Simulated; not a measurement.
# CsSnI3 (P4/mbm): the dielectric response by several routes, part 2 of 2

Wanted: ε∞ of CsSnI3 (P4/mbm) from perturbation theory, a sum over states and the RPA step of G0W0, with cost.

Linear response on LDA, plane waves, PAW. Known limits of the many-body steps: not at the basis limit; model gap, bands may invert with spin-orbit coupling; screening runs away on this mesh; no spin-orbit coupling; coarse k mesh.

So far. Step 2 (Response to a homogeneous field): One over ε∞ averages 0.11, well under the quarter of exact exchange in PBE0, which by this rule of thumb may open the gap too far. Step 3 (Independent-particle spectrum): The sum gives ε∞ = 9.93 and 10.88 without local fields.

In doubt: the program warns that the response may not be converged on this k-mesh (step 2), which bears on dielectric and field responses.

### Step 3. Independent-particle spectrum (continued)

Level of this step: independent-particle optics on LDA, plane waves, PAW.

Independent particles, no local fields, Gaussian width 0.2 eV. Table of loss function by photon energy; read off at these points:

```csv
photon energy (eV),xx=yy,zz
0.00,0,0
0.50,0.0116,0.0141
1.00,0.0246,0.0263
1.50,0.0431,0.0457
2.00,0.0737,0.0761
2.50,0.100,0.119
3.00,0.155,0.156
3.50,0.208,0.234
4.00,0.266,0.283
4.50,0.206,0.200
5.00,0.168,0.163
5.50,0.125,0.115
6.00,0.154,0.154
6.50,0.229,0.220
7.00,0.318,0.300
7.50,0.315,0.299
8.00,0.263,0.253
8.50,0.303,0.287
9.00,0.413,0.386
9.50,0.526,0.585
10.00,0.622,0.653
10.50,0.722,0.711
10.90,0.826,0.821
11.00,0.808,0.831
11.50,0.778,0.780
12.00,0.560,0.611
12.50,0.485,0.493
13.00,0.478,0.481
13.50,0.653,0.649
14.00,0.585,0.590
14.50,0.829,0.855
15.00,0.920,0.906
15.50,1.26,1.25
16.00,1.67,1.68
16.50,2.11,2.19
16.70,2.23,2.30
17.00,2.08,1.96
17.50,1.95,2.05
18.00,1.94,1.85
18.50,1.65,1.51
19.00,1.52,1.61
19.50,1.44,1.56
20.00,1.24,1.21
20.50,0.947,0.949
21.00,0.798,0.781
21.50,0.667,0.636
22.00,0.582,0.599
22.50,0.468,0.438
23.00,0.569,0.541
23.50,0.411,0.401
24.00,0.340,0.332
24.50,0.288,0.274
25.00,0.298,0.298
```

Independent particles, no local fields, Gaussian width 0.2 eV. ε₁ against photon energy:

```csv
photon energy (eV),xx=yy,zz
0,9.92,10.9
1,10.5,11.1
2,6.75,6.28
3,2.29,2.14
4,1.62,1.57
5,2.96,3.02
6,2.06,2.12
7,0.694,0.632
8,0.725,0.655
9,-0.502,-0.730
10,-0.0187,-0.124
11,0.284,0.196
12,0.847,0.779
13,0.446,0.472
14,-0.173,-0.172
15,-0.199,-0.180
16,-0.0541,-0.0751
17,0.145,0.174
18,0.231,0.251
19,0.328,0.308
20,0.373,0.372
21,0.462,0.462
22,0.524,0.520
23,0.553,0.560
24,0.603,0.608
25,0.660,0.669
```

### Step 4. RPA screening from the G0W0 run

G0W0 replaces the xc potential by the self-energy, built once from these orbitals. Only a window of levels is corrected, while the sums run over the empty bands that the input names.

This step: G0W0 on LDA, plane waves, PAW.

The input, input.yaml:

```yaml
crystal:
  lattice:
    - [8.7182, 0.0, 0.0]
    - [0.0, 8.7182, 0.0]
    - [0.0, 0.0, 6.1908]
  atoms:
    - { symbol: Cs, position: [0.5, 0.0, 0.0] }
    - { symbol: Cs, position: [0.0, 0.5, 0.0] }
    - { symbol: Sn, position: [0.0, 0.0, 0.5] }
    - { symbol: Sn, position: [0.5, 0.5, 0.5] }
    - { symbol: I, position: [0.0, 0.0, 0.0] }
    - { symbol: I, position: [0.5, 0.5, 0.0] }
    - { symbol: I, position: [0.7763, 0.2763, 0.5] }
    - { symbol: I, position: [0.7237, 0.7763, 0.5] }
    - { symbol: I, position: [0.2237, 0.7237, 0.5] }
    - { symbol: I, position: [0.2763, 0.2237, 0.5] }
kpoints:
  mp_grid: { grid: [2, 2, 2] }
hamiltonian:
  xc: lda
scf:
  occupations: { method: fixed }
gw:
  n_empty_bands: 1068
  ecut_chi: 100.0
  qp_bands: [v3, c3]
  qp_kpoints: band_edges
  screening: { model: contour_deformation }
```

Started as:

```console
> dft run input.yaml --threads 3 --pin off --max-ram 92160MiB --backend cuda --events-out ev --progress --plain --runs-dir out --devices 1 --max-vram 13GiB
```

Numbers of over 12 decimals in the logs are rounded to 6 here.

Log:

```text
GPUs: using 1 of 1 available (devices: 1).
[...]
GPU FFT provider: cuFFT
GPU libraries: cuBLAS 13.8.2, cuFFT 12.4.0, cuSOLVER 12.3.4
Crystal: 10 atoms, lattice volume = 470.544 Å³
Basis set: ecut = 420 eV, 9213 PW (Γ)
Bands: 89, of which v1, the nominal top of the filled ones, is band 74 counted from 1 (73 counted from 0)
Symmetry: 16 space group operations
[...]
k-points: 6 of 8
[...]
1    73      3.6760   -17.3931     1.6783   -15.3885  0.7138     3.3433     3.3499  root
[...]
5    74      4.3000   -16.7706     0.9537   -15.6575  0.7285     4.1394     4.1406  root
     5    75      5.7678    -8.3013    -3.9249   -12.6226  0.7245     6.1741     6.1643  root
     5    76      5.7678    -8.3013    -3.9249   -12.6226  0.7245     6.1741     6.1643  root
     5    77      5.7974    -8.7560    -3.5188   -12.6141  0.7374     6.1427     6.1366  root
[key lines of the parts left out:]
SCF converged after 8 iterations
Free energy (F): -66912.238140 eV
Fermi energy:    5.047387 eV
```

Run time: 55 s. Hardware: 1 × NVIDIA H100 80GB HBM3 (shared by 6 runs) with 3 threads of AMD EPYC 7R13 (Zen 3), shared host; peak memory 4 GiB; 92 s of CPU time.

Numbers from this step:

| Item | Value |
| --- | --- |
| bands summed | 1142 |
| RPA ε∞ on this mesh (eigenvalues) | 213.2, 213.2, 379.2 |
| plane waves in the screening matrix | 1051 |
| G0W0 gap on the mesh | 0.6847 eV |
| k of the valence top | 0, 0, -0.5 |
| k of the conduction bottom | 0, 0, -0.5 |
| starting gap on the mesh | 0.2614 eV |
| least direct G0W0 gap on the computed points | 0.6847 eV |

The gap on the mesh goes from 0.26 eV to 0.68 eV, a correction of +0.42 eV, though a band edge has moved to another state.

Mean over the mesh in bins of 0.25 1/Å. Static inverse dielectric function, diagonal against length of q+G:

```csv
length of q+G (Å⁻¹),"static inverse dielectric function, diagonal"
0.36,0.238
0.57,0.329
0.75,0.382
0.98,0.459
1.22,0.527
1.52,0.610
1.78,0.674
2.01,0.727
2.26,0.771
2.52,0.810
2.75,0.838
3.01,0.865
3.25,0.887
3.51,0.907
3.75,0.924
4.00,0.938
4.25,0.950
4.50,0.961
4.76,0.969
5.02,0.976
```

### Step 5. The values together

Times are wall times on 1 × NVIDIA H100 80GB HBM3 (shared by 6 runs) with 3 threads of AMD EPYC 7R13 (Zen 3), shared host, good to a factor of about two.

```csv
method,mesh,"ε∞, low",middle,high,mean,time
perturbation theory (local fields and xc kernel),4×4×4 (response on 640 points),8.34,8.96,8.96,8.75,1.7 min
sum over states (no local fields),4×4×4,9.93,9.93,10.88,10.25,6.5 min
"RPA with local fields, on the GW mesh",2×2×2,213.19,213.19,379.24,268.54,55 s
```

### Step 6. Summary of results

```
perturbation theory (local fields and xc kernel) : 8.34, 8.96, 8.96
sum over states (no local fields)                : 9.93, 9.93, 10.88
RPA with local fields, on the GW mesh            : 213.19, 213.19, 379.24
```

Mean Born effective charge: Cs1 1.35, Sn3 5.77, I5 -2.34, I7 -2.39 e. The most distinct maxima of the ε₂ (xx=yy) lie at 2.5 and 6.0 eV, the highest at 2.5 eV. The most distinct maxima of the loss function (xx=yy) lie at 10.9 and 16.7 eV, the highest at 16.7 eV. The sum without local fields gives 10.25 in the mean against 8.75 by perturbation theory; local fields lower ε∞ and the xc kernel gives part of it back, though the sum also carries the error of its own mesh. The RPA values on the 2×2×2 mesh average 30.68 times those of perturbation theory (means 268.54 and 8.75, which can hide unlike anisotropies). Without the xc kernel RPA should lie a little lower; it lies higher here. Perturbation theory sums its response on a denser mesh of its own, so the coarser sum of the GW run is the likely cause. LDA usually puts the gap too low, which tends to raise ε∞. Ions are clamped, so the lattice part of the static constant is not in these numbers.

[Paths, hosts, dates, memory and timing lines, banners, echoed tables and standing remarks are left out of the program output.]

[Logs are printed without paths, hosts, clocks, repeated set-up lines and the standing remarks that a program may print on its own settings, such as how far it seeks lower states.]

[Runs of the session that timed out or met a known fault of the program may be left out.]

[Cells called generated may have been cut or substituted from an entry of the Crystallography Open Database or the Materials Project.]

[Hosts, paths, dates, database ids (printed as entryN), source tags and the programs' standing remarks are cut or masked in the printed files.]
